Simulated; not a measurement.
# V_Cs (+1) in a 54-atom cell of CsBr (Pm-3m), part 2 of 2

How does the lattice of CsBr (Pm-3m) respond to V_Cs at charge +1, and which states lie at the filling edge? The model is a cell of 54 host atoms with 1 Cs taken out.

Plane-wave PAW DFT, PBEsol; relaxation and single points of a defect supercell at fixed charge in a uniform background.

So far. Step 2 (Geometry, PBEsol): After 100 cycles the residual stands at 0.24, against 0.22 at cycle 51 and a least value of 0.13. The cap of 100 cycles in the input ended the loop.

## 4. Single point

Level of this step: plane-wave PAW DFT, PBEsol; single point of a charged defect supercell on the structure relaxed with PBEsol; PAW set soft_1.

Defect states can disperse in a cell of this size, so the energy is taken again at a 2×2×2 shifted mesh, on the relaxed structure. This run also reports how far each state near the gap is spread.

The sampling is now a 2×2×2 shifted mesh.

Input file qp1.point/input.yaml:

```yaml
crystal:
  checkpoint: "../qp1.relax_smeared.run"
  host: checkpoint
total_charge: 1
basis:
  ecutwfc: 420
  xc_grid: 2
hamiltonian:
  xc: pbesol
  pseudopotentials: { kind: paw, paw: { folder: soft_1 }, xc_functional: pbe }
kpoints:
  mp_grid: { grid: [2, 2, 2], shift: [0.5, 0.5, 0.5] }
scf:
  occupations: { method: fermi_dirac, width: 0.01 }
  max_iter: 100
output:
  forces: true
  eigenvalues: true
  charged_corrections:
    epsilon: 2.98
    static_epsilon: 12.13
    defect_position: [0.666667, 0.666667, 0.666667]
  eigenstates: { localisation: true }
  populations: true
  band_densities: [{ bands: [v1, v1] }, { bands: [c1, c1] }]
  write_density: true
  write_potential: true
  volumetric_format: npy
checkpoint:
  read: "../qp1.relax_smeared.run"
  write: "../qp1.point.run"
  compress: false
  write_wavefunctions: false
  write_every: 100000
```

Run with:

```bash
dft run input.yaml --threads 4 --pin off --max-ram 15073MiB --backend cpu --events-out ev --progress --plain --runs-dir out
```

Numbers of over 12 decimals in the logs are rounded to 6 here.

What it wrote:

```text
[...]
crystal.checkpoint: the structure is that of <dir>, a `relax` run, at its step 5: its result, under pbesol at a charge of 1 e; 53 atoms read, 0 with a starting moment; crystal.structure_sha256 for this input is
[...]
Crystal: 53 atoms, lattice volume = 2061.928 Å³
Basis set: ecut = 420 eV, 40339 PW (Γ), exchange–correlation on 180×180×180 points (8 copies of the dense FFT grid, shifted against one another)
Bands: 264, of which v1, the nominal top of the filled ones, is band 211 counted from 1 (210 counted from 0)
Symmetry: 1 space group operations
[...]
k-points: 4 of 8 (time reversal used)
[...]
Stability of the state it starts from, as read at its close in the unpolarized treatment: not read negative (Ritz values of 1 − χ₀K, real part plus size of imaginary part, from 1.1 to 1.7, by its mixing steps under no symmetry)
[...]
SCF iter  11: F=-219213.820555 eV  HF=-219213.820555 eV  |F-HF|=5.62e-8  |Δ(HF+E_count)|=   1.80e-8  Δρ=8.32e-7  dr2=6.50e-8  ethr=2.37e-11  ⟨swp⟩=8.5  Hψ=6286  notcnv=0
SCF 1 converged in 11 iterations: F = -219213.820555 eV  dr2 = 6.50e-8
[...]
WARN: The input density's exchange-correlation potential varies sharply where the density is thin. Do not read a vacuum level from v_tot or v_xc, or from such a field of the output density. [...]
SCF converged after 11 iterations
Free energy (F): -219213.820555 eV
[...]
Internal energy: -219213.783980 eV  (E = F + TS)
E sigma→0 (E₀):  -219213.802267 eV
Entropy (-TS):   -0.036576 eV (-0.690 meV/atom)
Fermi energy:    2.907408 eV
[...]
--- Forces (eV/Å), atoms counted from 1 ---
  atom   1  Cs    -0.00365060    -0.00466764    -0.00324002
  atom   2  Br     0.00017933     0.00022122    -0.00051212
  [... 14 atoms left out ...]
  atom  17  Cs    -0.01195843     0.00006168    -0.00119603
  [... 10 atoms left out ...]
  atom  28  Br    -0.00349608    -0.00410482    -0.00286968
  [... 1 atom left out ...]
  atom  30  Br     0.00528527     0.00473112     0.00446262
  [... 3 atoms left out ...]
  atom  34  Br     0.00389449     0.00402740     0.00491912
  [... 1 atom left out ...]
  atom  36  Br    -0.00436753    -0.00614191    -0.00487596
  [... 9 atoms left out ...]
  atom  46  Br     0.00370401     0.00459091     0.00606887
  atom  47  Cs     0.00067667     0.00970527    -0.00010677
  atom  48  Br    -0.00535399    -0.00418117    -0.00470097
  [... 3 atoms left out ...]
  atom  52  Br    -0.00450349    -0.00477152    -0.00469684
  atom  53  Br     0.00268962     0.00236636     0.00369541
  max |Σ_I F_I| component: 7.40e-6 eV/Å
--- Charged-cell corrections in eV (Makov–Payne, q = +1.000 e, ε = 2.980 of the electrons, 12.130 with the ions) ---
[...]
E_corr1          = +0.538583  (monopole, q²α_M/2εL)
  F Makov-Payne    = n/a  (the rows are of the electrons' constant alone; dft place-levels tells what screens the charge)
[...]
--- Band table (eV) ---
[...]
[... further k-points left out ...]
--- Löwdin populations: 53 sites ---
  site symbol       q [e]
     0     Cs      8.2429
     1     Br      7.6340
  [... 14 atoms left out ...]
    16     Cs      8.2362
  [... 10 atoms left out ...]
    27     Br      7.6037
  [... 1 atom left out ...]
    29     Br      7.6049
  [... 3 atoms left out ...]
    33     Br      7.6039
  [... 1 atom left out ...]
    35     Br      7.6041
  [... 9 atoms left out ...]
    45     Br      7.6041
    46     Cs      8.2361
    47     Br      7.6048
  [... 3 atoms left out ...]
    51     Br      7.6036
    52     Br      7.6033
  spilling = 0.005095 (of n_electrons = 422.000000)
--- Band densities, each state counted as filled ---
  window                                       electrons  max residual (eV)  cut levels
  bands: [v1, v1]                               2.000000             1.4e-9           4
  bands: [c1, c1]                               2.000000             1.4e-9           4
```

Wall time 3.5 min (4 threads of Arm Neoverse V1, shared host); peak memory 8.7 GiB; 14 min of CPU time.

Under PBEsol at a 2×2×2 shifted mesh the largest force component on this structure is 0.01 eV/Å.

From eigenstates.tsv, first k-point; energies on the run's zero. The participation number counts the atoms that a state is spread over, of 53; bands count from 0.

| spin | band | energy (eV) | occupation | participation | largest share on | share |
| --- | --- | --- | --- | --- | --- | --- |
| both | 206 | 2.855 | 1.99 | 12.4 | Br28 | 0.16 |
| both | 207 | 2.861 | 1.98 | 17.3 | Br34 | 0.11 |
| both | 208 | 2.861 | 1.98 | 17.2 | Br46 | 0.09 |
| both | 209 | 2.883 | 1.84 | 20.7 | Br52 | 0.07 |
| both | 210 | 2.906 | 1.09 | 28.8 | Br12 | 0.05 |
| both | 211 | 2.906 | 1.09 | 28.8 | Br24 | 0.05 |
| both | 212 | 8.029 | 0.00 | 52.9 | Cs47 | 0.02 |
| both | 213 | 8.185 | 0.00 | 43.2 | Cs37 | 0.03 |
| both | 214 | 8.185 | 0.00 | 43.2 | Cs27 | 0.03 |
| both | 215 | 8.481 | 0.00 | 39.4 | Cs11 | 0.04 |
| both | 216 | 8.497 | 0.00 | 40.3 | Cs39 | 0.04 |

Löwdin populations of the atoms near the centre, and their excess over far atoms of the same element, which can also hold differences between inequivalent host sites (the log counts sites from 0):

| atom | distance from the centre (Å) | electrons | excess |
| --- | --- | --- | --- |
| Br28 | 3.81 | 7.604 | -0.015 |
| Br53 | 3.81 | 7.603 | -0.015 |
| Br46 | 3.82 | 7.604 | -0.015 |
| Br52 | 3.82 | 7.604 | -0.015 |
| Br48 | 3.82 | 7.605 | -0.014 |
| Br34 | 3.82 | 7.604 | -0.015 |
| Br30 | 3.83 | 7.605 | -0.014 |
| Br36 | 3.83 | 7.604 | -0.015 |

Electrostatic potential energy in the ac plane at fractional y = 0.667, through the centre, with atoms of Cs within 0.45 Å of it. With pseudopotentials it is smooth inside the atoms' cores, unlike the true potential.

Values in eV, 13 rows by 16 columns, each cell a mean:
```
-17  -2   7   5 -11 -18  -8   6   7  -6 -19 -17   2   7   2 -15
  4   7   9   8   6   4   6   8   9   6   1   3   8   9   8   5
  6   8   9   9   7   5   6   9   9   9   9   9   9   9   8   5
-13   3   8   7  -4 -16 -10   5   9   9   9   9   9   8   0 -15
-19   0   7   6 -10 -19 -17   3   9   9   9   9   9   8  -5 -19
 -1   7   9   8   4  -3   1   8   9   9   9   9   9   9   6  -2
  7   8   9   9   7   6   7   9   9   8   7   7   9   9   8   7
 -7   3   8   7  -2  -8   0   7   8   0 -12  -9   5   8   5  -5
-19  -7   6   4 -16 -19 -14   5   6  -9 -19 -19   1   7  -1 -19
-11   2   8   6  -5 -12  -3   7   8   3  -7  -3   6   8   5  -9
  6   8   9   9   7   6   7   9   9   8   7   8   9   9   8   7
  0   6   8   8   4  -1   4   8   9   7   4   5   8   9   7   2
-19  -5   7   5 -14 -19 -12   6   7  -4 -18 -15   3   7   1 -18
```
Columns run along a (12.7 Å; values clipped at the 3rd and 97th percentile), rows up along c (12.7 Å). Atoms in or near the plane, at fractional coordinates: Cs at (0.00, 0.00), Cs at (0.00, 0.33), Cs at (0.99, 0.67), Cs at (0.33, 0.00), Cs at (0.33, 0.33), Cs at (0.35, 0.67), Cs at (0.67, 0.99), Cs at (0.67, 0.35).

Valence density in the ac plane at fractional y = 0.667, through the centre, with atoms of Cs within 0.45 Å of it. It is the smooth field of the valence electrons, not physical close to the nuclei.

Ten even steps from '0' (-0.1 e/Å³) to '9' (1.1 e/Å³), each cell a mean:
```
588411112697598311112694179411112597
764211111357764211011379985211011257
211111111112211111111123332111111112
111111111111111011100011111001111111
111111111111111111000000000000011111
321110011123332111000000000000011233
974110011268997411000000000000012689
397210011497139721000000000000114971
696210011389569621000000000000114894
752110011246875211000000000000012468
211111111112221111000000000000011122
110011111011111111100000000000111111
111111111111111111111111111111111111
332111111123332111111245653111011123
986211111479985211112598897311011379
079411112793179411112792069411112694
488411112696498411012598897311012696
874211111357874211011235543111011357
221111111112211111111111111111111112
111111111111111111111000000011111111
111111111111111111111011110011111111
432111111123432111111112221111111123
996311111479995211011357874211011479
079411112793079411112696488311112694
```
Columns run along a (12.7 Å), rows up along c (12.7 Å). Atoms in or near the plane, at fractional coordinates: Cs at (0.00, 0.00), Cs at (0.00, 0.33), Cs at (0.99, 0.67), Cs at (0.33, 0.00), Cs at (0.33, 0.33), Cs at (0.35, 0.67), Cs at (0.67, 0.99), Cs at (0.67, 0.35).

From the caveats of place-levels on the PBEsol run of this state at a 2×2×2 shifted mesh, each cut to its opening words:

- charge +1: it parts from the run at its places by a charge that spreads by about 5.5 Å along one vector (2.2 Å or more is wide), by its potential at epsilon 2.98, taken [...]
- charge +1: its alignment with the host at atomic sites is doubtful: the mean over the far sites moves by +0.0523 eV from their farther parts to their nearer, more than [...]

## 5. Results

```yaml
charge: +1
total_moment: none, the run has no spin polarisation
energy_gained_in_the_first_finished_relaxation_of_this_state_as_set_up: 0.28 eV, from the randomly displaced start
largest_displacement_from_the_ideal_sites: 0.18 Å
atoms_nearest_to_the_centre: Br 3.81, Br 3.81, Br 3.82, Br 3.82, Br 3.82, Br 3.82, Br 3.83, Br 3.83 Å
states_at_the_filling_edge: filled in part
```

**Reading.** At charge +1 the cell relaxes by 0.28 eV from its start (a figure that depends in part on that start) in its first finished relaxation; after the last one (PBEsol) atoms stand up to 0.18 Å from the ideal sites. place-levels (PBEsol) holds charge +1 at 2 μB (lowest) and 0 μB (0.00 eV over the lowest), and puts (+1/0) at 0.00 eV (with band filling) above the valence top, with a gap of 4.45 eV. The energy fell by 0.280 eV from the randomly displaced start; against the sites as typed, Cs47 ends farthest off, by 0.18 Å, once the mean shift is taken out. Under PBEsol at a 2×2×2 shifted mesh, some levels at the filling edge are filled in part, under a smearing of 0.01 eV. Fixed occupations did not converge here, and a width of 0.01 eV did. Limits: PBEsol makes the gap too small and tends to spread out bound carriers; spin–orbit coupling, which can matter with heavy atoms, is left out.

[Logs are printed without paths, hosts, clocks, repeated set-up lines and the standing remarks that a program may print on its own settings, such as how far it seeks lower states.]

[Hosts, paths, dates, database ids (printed as entryN), source tags and the programs' standing remarks are cut or masked in the printed files.]

[A defect's name tells the site on which it was built; relaxed atoms can leave that site.]

[For some hosts the program warned that the k-mesh of the response run may be too coarse for force constants and the static dielectric constant; such warnings are not shown here.]
